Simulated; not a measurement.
Records of electronic-structure calculations.

### AlAs (F-43m): spin-orbit coupling beyond the local functionals

It takes space group F-43m (No. 216, cubic). Conventional cell: a = 5.661 Å, b = 5.661 Å, c = 5.661 Å, α = 90.00°, β = 90.00°, γ = 90.00°. Nearest to Al lie 4 As at 2.45 Å. Nearest to As lie 4 Al at 2.45 Å. Farther neighbours are not listed.

```yaml
method: DFT, HSE06 with spin-orbit coupling, plane waves, PAW; PAW set soft_1 (and 1 further level or step)
program: unnamed code
settings_of_one_run: cutoff 420 eV, 4×4×4 k-mesh, PAW set soft 1
cost: 2 runs, 36 s in all on 1 × NVIDIA H100 80GB HBM3 (shared by 6 runs) with 3 threads of AMD EPYC 7R13 (Zen 3), shared host (the runs of this entry)
notes: The cell and positions come from the Crystallography Open Database and are kept as given unless a step says otherwise. The lattice is static and excitons are left out.
hse06: 2.09 eV
hse06_soc: 1.99 eV
```

Spin-orbit coupling changes the gap by −0.10 eV and the least direct gap by −0.10 eV. Against experiment, by HSE06+SOC: the direct gap of 2.89 eV lies −0.13 eV from the measured 3.018 eV (direct, 300 K, quoted 2023). An exciton line or allowed optical edge lies below the quasiparticle gap by the binding energy; a forbidden edge can push the onset above it.

[Paths, hosts, dates, memory and timing lines, banners, echoed tables and standing remarks are left out of the program output.]

[Logs are printed without paths, hosts, clocks, repeated set-up lines and the standing remarks that a program may print on its own settings, such as how far it seeks lower states.]

[Runs of the session that timed out or met a known fault of the program may be left out.]

[Cells called generated may have been cut or substituted from an entry of the Crystallography Open Database or the Materials Project.]

[Hosts, paths, dates, database ids (printed as entryN), source tags and the programs' standing remarks are cut or masked in the printed files.]
